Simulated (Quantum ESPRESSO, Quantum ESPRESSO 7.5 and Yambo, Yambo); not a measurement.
**A GW chain in Yambo: PbI2 (P-3m1)**

How does a plane-wave GW calculation on PbI2 (P-3m1) run from the first input to the gap?

Program: Quantum ESPRESSO 7.5 and Yambo 5.3.0. Level of theory: PBE and many-body steps on it, plane waves. Results are calculated unless marked as measured.

This is a report of a sequence of runs, with most program output left out.

### Step 1. The starting structure

It takes space group P-3m1 (No. 164, trigonal). The conventional cell has a = 4.555 Å, b = 4.555 Å, c = 6.977 Å, α = 90.00°, β = 90.00°, γ = 120.00°. Nearest to Pb lie 6 I at 3.21 Å. Nearest to I lie 3 Pb at 3.21 Å. Farther neighbours and most contacts between anions are not listed.

The cell and positions come from the Crystallography Open Database and are kept as given unless a step says otherwise. Spin-orbit coupling is left out unless a step names it.

### Step 2. Ground state

This step: Quantum ESPRESSO 7.5; DFT, PBE, plane waves, norm-conserving pseudopotentials.

The ground-state density comes first.

File pw.in:

```
&control
  calculation = 'scf'
  prefix = 'x'
  outdir = 'o'
  pseudo_dir = 'pseudo'
/
&system
  ibrav = 0
  nat = 3
  ntyp = 2
  ecutwfc = 76.0
  nbnd = 41
  force_symmorphic = .true.
/
&electrons
  conv_thr = 1e-10
  electron_maxstep = 80
  mixing_beta = 0.5
/
ATOMIC_SPECIES
  Pb 207.2 Pb.upf
  I 126.9 I.upf
CELL_PARAMETERS angstrom
  4.5550000000 0.0000000000 0.0000000000
  -2.2775000000 3.9447457142 0.0000000000
  0.0000000000 0.0000000000 6.9770000000
ATOMIC_POSITIONS crystal
  Pb 0.0000000000 0.0000000000 0.0000000000
  I 0.3333333333 0.6666666667 0.2650000000
  I 0.6666666667 0.3333333333 0.7350000000
K_POINTS automatic
  6 6 4 0 0 0
```

Run with:

```console
$ OMP_NUM_THREADS=1 mpirun -n 4 pw.x -nk 4 -in pw.in > pw.out
```

Elapsed: 35 s, on 4 MPI ranks of Arm Neoverse V2, shared host; peak memory 0.6 GiB; 2.3 min of CPU time.

Numbers from this step:

| Quantity | Value |
| --- | --- |
| total energy | -22726.6861 eV |
| gap | 2.224 eV |
| k of the valence top | 0, 0, -0.5 |
| k of the conduction bottom | 0, 0, -0.5 |
| least direct gap | 2.224 eV |

The gap is direct, at (0.000, 0.000, -0.500).

### Step 3. Bands along the symmetry lines

The cheap functional maps the bands first; the places of the edges decide which points the dearer methods must see.

File pw.in:

```
&control
  calculation = 'bands'
  prefix = 'x'
  outdir = 'o'
  pseudo_dir = 'pseudo'
/
&system
  ibrav = 0
  nat = 3
  ntyp = 2
  ecutwfc = 76.0
  nbnd = 42
  force_symmorphic = .true.
/
&electrons
  conv_thr = 1e-9
  electron_maxstep = 80
  diago_full_acc = .true.
  diago_thr_init = 5e-6
/
ATOMIC_SPECIES
  Pb 207.2 Pb.upf
  I 126.9 I.upf
CELL_PARAMETERS angstrom
  4.5550000000 0.0000000000 0.0000000000
  -2.2775000000 3.9447457142 0.0000000000
  0.0000000000 0.0000000000 6.9770000000
ATOMIC_POSITIONS crystal
  Pb 0.0000000000 0.0000000000 0.0000000000
  I 0.3333333333 0.6666666667 0.2650000000
  I 0.6666666667 0.3333333333 0.7350000000
K_POINTS crystal
  75
  0.00000000 0.00000000 0.00000000 1
  0.06250000 0.00000000 0.00000000 1
  0.12500000 0.00000000 0.00000000 1
  0.18750000 0.00000000 0.00000000 1
  0.25000000 0.00000000 0.00000000 1
  0.31250000 0.00000000 0.00000000 1
  0.37500000 0.00000000 0.00000000 1
  0.43750000 0.00000000 0.00000000 1
  0.50000000 0.00000000 0.00000000 1
  0.47916667 0.04166667 0.00000000 1
  0.45833333 0.08333333 0.00000000 1
  0.43750000 0.12500000 0.00000000 1
  0.41666666 0.16666666 0.00000000 1
  0.39583333 0.20833333 0.00000000 1
  0.37500000 0.25000000 0.00000000 1
  0.35416666 0.29166666 0.00000000 1
  0.33333333 0.33333333 0.00000000 1
  0.29166666 0.29166666 0.00000000 1
  0.25000000 0.25000000 0.00000000 1
  0.20833333 0.20833333 0.00000000 1
  0.16666666 0.16666666 0.00000000 1
  0.12500000 0.12500000 0.00000000 1
  0.08333333 0.08333333 0.00000000 1
  0.04166667 0.04166667 0.00000000 1
  0.00000000 0.00000000 0.00000000 1
  0.00000000 0.00000000 0.06250000 1
  0.00000000 0.00000000 0.12500000 1
  0.00000000 0.00000000 0.18750000 1
  0.00000000 0.00000000 0.25000000 1
  0.00000000 0.00000000 0.31250000 1
  0.00000000 0.00000000 0.37500000 1
  0.00000000 0.00000000 0.43750000 1
  0.00000000 0.00000000 0.50000000 1
  0.06250000 0.00000000 0.50000000 1
  0.12500000 0.00000000 0.50000000 1
  0.18750000 0.00000000 0.50000000 1
  0.25000000 0.00000000 0.50000000 1
  0.31250000 0.00000000 0.50000000 1
  0.37500000 0.00000000 0.50000000 1
  0.43750000 0.00000000 0.50000000 1
  0.50000000 0.00000000 0.50000000 1
  0.47916667 0.04166667 0.50000000 1
  0.45833333 0.08333333 0.50000000 1
  0.43750000 0.12500000 0.50000000 1
  0.41666666 0.16666666 0.50000000 1
  0.39583333 0.20833333 0.50000000 1
  0.37500000 0.25000000 0.50000000 1
  0.35416666 0.29166666 0.50000000 1
  0.33333333 0.33333333 0.50000000 1
  0.29166666 0.29166666 0.50000000 1
  0.25000000 0.25000000 0.50000000 1
  0.20833333 0.20833333 0.50000000 1
  0.16666666 0.16666666 0.50000000 1
  0.12500000 0.12500000 0.50000000 1
  0.08333333 0.08333333 0.50000000 1
  0.04166667 0.04166667 0.50000000 1
  0.00000000 0.00000000 0.50000000 1
  0.50000000 0.00000000 0.50000000 1
  0.50000000 0.00000000 0.43750000 1
  0.50000000 0.00000000 0.37500000 1
  0.50000000 0.00000000 0.31250000 1
  0.50000000 0.00000000 0.25000000 1
  0.50000000 0.00000000 0.18750000 1
  0.50000000 0.00000000 0.12500000 1
  0.50000000 0.00000000 0.06250000 1
  0.50000000 -0.00000000 0.00000000 1
  0.33333333 0.33333333 0.50000000 1
  0.33333333 0.33333333 0.43750000 1
  0.33333333 0.33333333 0.37500000 1
  0.33333333 0.33333333 0.31250000 1
  0.33333333 0.33333333 0.25000000 1
  0.33333333 0.33333333 0.18750000 1
  0.33333333 0.33333333 0.12500000 1
  0.33333333 0.33333333 0.06250000 1
  0.33333333 0.33333333 0.00000000 1
```

Wall time 24 s (4 MPI ranks); peak memory 0.42 GiB; 97 s of CPU time.

Numbers from this step:

```yaml
gap: 2.224 eV
k_of_the_valence_top: 0, 0, 0.5
k_of_the_conduction_bottom: 0, 0, 0.5
least_direct_gap: 2.224 eV
```

The gap is 2.224 eV, as in the run before at this level.

The electronic bands at the labelled points (eV, zero at the top of the highest filled band):

| point | band 33 | band 34 | band 35 | band 36 | band 37 | band 38 | band 39 | band 40 |
| --- | --- | --- | --- | --- | --- | --- | --- | --- |
| Γ | -1.02 | -0.93 | -0.93 | -0.71 | 2.47 | 3.37 | 3.37 | 6.41 |
| halfway | -1.71 | -0.76 | -0.73 | -0.23 | 2.84 | 3.64 | 3.75 | 5.87 |
| M | -2.09 | -1.57 | -0.78 | -0.38 | 2.88 | 3.71 | 4.75 | 5.10 |
| halfway | -2.30 | -1.50 | -1.30 | -0.50 | 3.61 | 3.97 | 4.69 | 5.57 |
| K | -2.32 | -1.62 | -1.62 | -0.69 | 4.32 | 4.32 | 4.59 | 6.44 |
| halfway | -1.38 | -1.31 | -0.73 | -0.27 | 3.34 | 3.53 | 3.86 | 6.16 |
| Γ | -1.02 | -0.93 | -0.93 | -0.71 | 2.47 | 3.37 | 3.37 | 6.41 |
| halfway | -1.11 | -0.82 | -0.82 | -0.27 | 2.35 | 3.27 | 3.27 | 6.54 |
| A | -1.16 | -0.76 | -0.76 | 0.00 | 2.22 | 3.18 | 3.18 | 6.44 |
| halfway | -1.55 | -1.35 | -0.97 | -0.44 | 3.16 | 3.78 | 4.02 | 6.09 |
| L | -1.73 | -1.34 | -1.14 | -0.66 | 3.25 | 3.76 | 4.16 | 5.83 |
| halfway | -2.20 | -0.93 | -0.85 | -0.39 | 3.38 | 3.69 | 3.98 | 6.37 |
| H | -2.67 | -0.77 | -0.77 | -0.09 | 3.38 | 3.38 | 4.18 | 7.08 |
| halfway | -1.77 | -1.18 | -1.07 | -0.21 | 3.18 | 3.89 | 4.06 | 6.18 |
| A | -1.16 | -0.76 | -0.76 | 0.00 | 2.22 | 3.18 | 3.18 | 6.44 |
| jump to L | -1.73 | -1.34 | -1.14 | -0.66 | 3.25 | 3.76 | 4.16 | 5.83 |
| halfway | -2.00 | -1.13 | -0.95 | -0.74 | 3.11 | 3.93 | 4.18 | 5.45 |
| M | -2.09 | -1.57 | -0.78 | -0.38 | 2.88 | 3.71 | 4.75 | 5.10 |
| jump to H | -2.67 | -0.77 | -0.77 | -0.09 | 3.38 | 3.38 | 4.18 | 7.08 |
| halfway | -2.52 | -1.16 | -1.16 | -0.38 | 3.84 | 3.84 | 4.39 | 6.67 |
| K | -2.32 | -1.62 | -1.62 | -0.69 | 4.32 | 4.32 | 4.59 | 6.44 |

### Step 4. Empty states on the mesh, 3×3×2 mesh, 220 bands

The sums over transitions need many empty states on a uniform mesh; this step solves for them.

File pw.in:

```
&control
  calculation = 'nscf'
  prefix = 'x'
  outdir = 'o'
  pseudo_dir = 'pseudo'
/
&system
  ibrav = 0
  nat = 3
  ntyp = 2
  ecutwfc = 76.0
  nbnd = 220
  force_symmorphic = .true.
/
&electrons
  conv_thr = 1e-9
  electron_maxstep = 80
  diago_full_acc = .true.
  diago_thr_init = 5e-6
/
ATOMIC_SPECIES
  Pb 207.2 Pb.upf
  I 126.9 I.upf
CELL_PARAMETERS angstrom
  4.5550000000 0.0000000000 0.0000000000
  -2.2775000000 3.9447457142 0.0000000000
  0.0000000000 0.0000000000 6.9770000000
ATOMIC_POSITIONS crystal
  Pb 0.0000000000 0.0000000000 0.0000000000
  I 0.3333333333 0.6666666667 0.2650000000
  I 0.6666666667 0.3333333333 0.7350000000
K_POINTS automatic
  3 3 2 0 0 0
```

Run time: 50 s. Hardware: 4 MPI ranks; peak memory 0.95 GiB; 3.4 min of CPU time.

Numbers from this step:

```yaml
gap: 2.224 eV
k_of_the_valence_top: 0, 0, -0.5
k_of_the_conduction_bottom: 0, 0, -0.5
least_direct_gap: 2.224 eV
k_points_computed: 6
lowest_point_of_the_top_converged_band_above_the_valence_top: 67.0337 eV
```

On this mesh the gap is 2.224 eV.

### Step 5. Conversion and set-up

This step: Yambo 5.3.0; conversion and set-up on PBE, plane waves, norm-conserving pseudopotentials.

The states are converted to the many-body program's format and the q mesh is built.

Run with:

```console
$ (cd o/x.save; p2y > p2y.log; mv SAVE ../..); yambo > setup.log
```

### Step 6. Screening and self-energy, 3×3×2 mesh, 220 bands, screening to 129.3 eV

G0W0 replaces the xc potential by the self-energy, built once from these orbitals. Only a window of levels is corrected, while the sums run over the empty bands that the input names.

This step: G0W0 on PBE, plane waves, norm-conserving pseudopotentials.

File gw1.in:

```
HF_and_locXC
gw0
dyson
ppa
em1d
rim_cut
RandQpts= 1000000
RandGvec= 1 RL
EXXRLvcs= 76 Ry
VXCRLvcs= 304 Ry
Chimod= "HARTREE"
% BndsRnXp
 1 | 220 |
%
NGsBlkXp= 9.5 Ry
% LongDrXp
 1 | 1 | 1 |
%
% GbndRnge
 1 | 220 |
%
DysSolver= "n"
ExtendOut
PPAPntXp= 27.21138 eV
% QPkrange
 2 | 2 | 35 | 38 |
 1 | 1 | 35 | 38 |
%
```

Run with:

```console
$ OMP_NUM_THREADS=1 mpirun -n 4 yambo -F gw1.in -J gw1 -C gw1 > gw1.log
```

Numbers from this step:

* G0W0 gap on the points computed: 3.052 eV
* starting gap on the mesh: 2.224 eV
* k of the valence top: 0, 0, -0.5
* k of the conduction bottom: 0, 0, -0.5
* least direct G0W0 gap on the computed points: 3.052 eV
* Z at the valence top: 0.8041
* Z at the conduction bottom: 0.8246

The gap on the mesh goes from 2.22 eV to 3.05 eV, a correction of +0.83 eV.

Limits: finite bands, cutoff and mesh; no spin-orbit coupling; coarse k mesh. v1 is the top filled band, c1 the lowest empty one. The levels before and after the correction (eV, zero at the valence-band top of each column):

|  | conduction bottom | valence top |
| --- | --- | --- |
| Kohn-Sham | 2.22 | 0.00 |
| G0W0 | 3.05 | 0.00 |

|  | level | energy (eV) |
| --- | --- | --- |
| Kohn-Sham | (0 0 -0.5) v2 | -0.757 |
| Kohn-Sham | (0 0 -0.5) v1 | 0.000 |
| Kohn-Sham | (0 0 -0.5) c1 | 2.224 |
| Kohn-Sham | (0 0 -0.5) c2 | 3.181 |
| G0W0 | (0 0 -0.5) v2 | -0.939 |
| G0W0 | (0 0 -0.5) v1 | 0.000 |
| G0W0 | (0 0 -0.5) c1 | 3.052 |
| G0W0 | (0 0 -0.5) c2 | 4.136 |

### Step 7. Where the time went

Times are wall times on the hardware named with each run, good to a factor of about two.

| step | time | memory (GiB) |
| --- | --- | --- |
| ground state | 35 s | 0.6 |
| bands along the symmetry lines | 24 s | 0.42 |
| empty states on the mesh | 50 s | 0.95 |

### Step 8. Outcome

```yaml
pbe_gap: 2.22 eV, direct
g0w0_gap_on_the_mesh: 3.05 eV
gw_settings: 3×3×2 mesh, 220 bands, screening to 129.3 eV, Godby-Needs plasmon pole
known_limits: not at the basis limit; no spin-orbit coupling; coarse k mesh
```

What this shows: G0W0 moves the gap on the mesh from 2.22 eV to 3.05 eV (+0.83 eV), with Z of 0.80 and 0.82 at the edges. Only 2 of the mesh's irreducible points were corrected, so a valley elsewhere could overtake. The dearest step here is «screening and self-energy». Bands and cutoff are finite, so the gap is not at the basis limit. The miss can reach some tenths of an eV and take either sign; the mesh is an error of its own. In the G0W0 run levels were corrected at 2 k points alone, so a gap called «on the mesh» is the least over those, and an edge elsewhere would be missed. The 3×3×2 mesh is coarse for this cell, which bears on the long-range parts of exchange and screening. Where an edge is built on 6p states of lead, bismuth or thallium, scalar-relativistic gaps usually stand too wide, by a few tenths to over one eV. The many-body steps are scalar-relativistic: spin-orbit coupling is not in them.

[Paths, hosts, dates, memory and timing lines, banners, echoed tables and standing remarks are left out of the program output.]

[Logs are printed without paths, hosts, clocks, repeated set-up lines and the standing remarks that a program may print on its own settings, such as how far it seeks lower states.]

[Runs of the session that timed out or met a known fault of the program may be left out.]

[Hosts, paths, dates, database ids (printed as entryN), source tags and the programs' standing remarks are cut or masked in the printed files.]
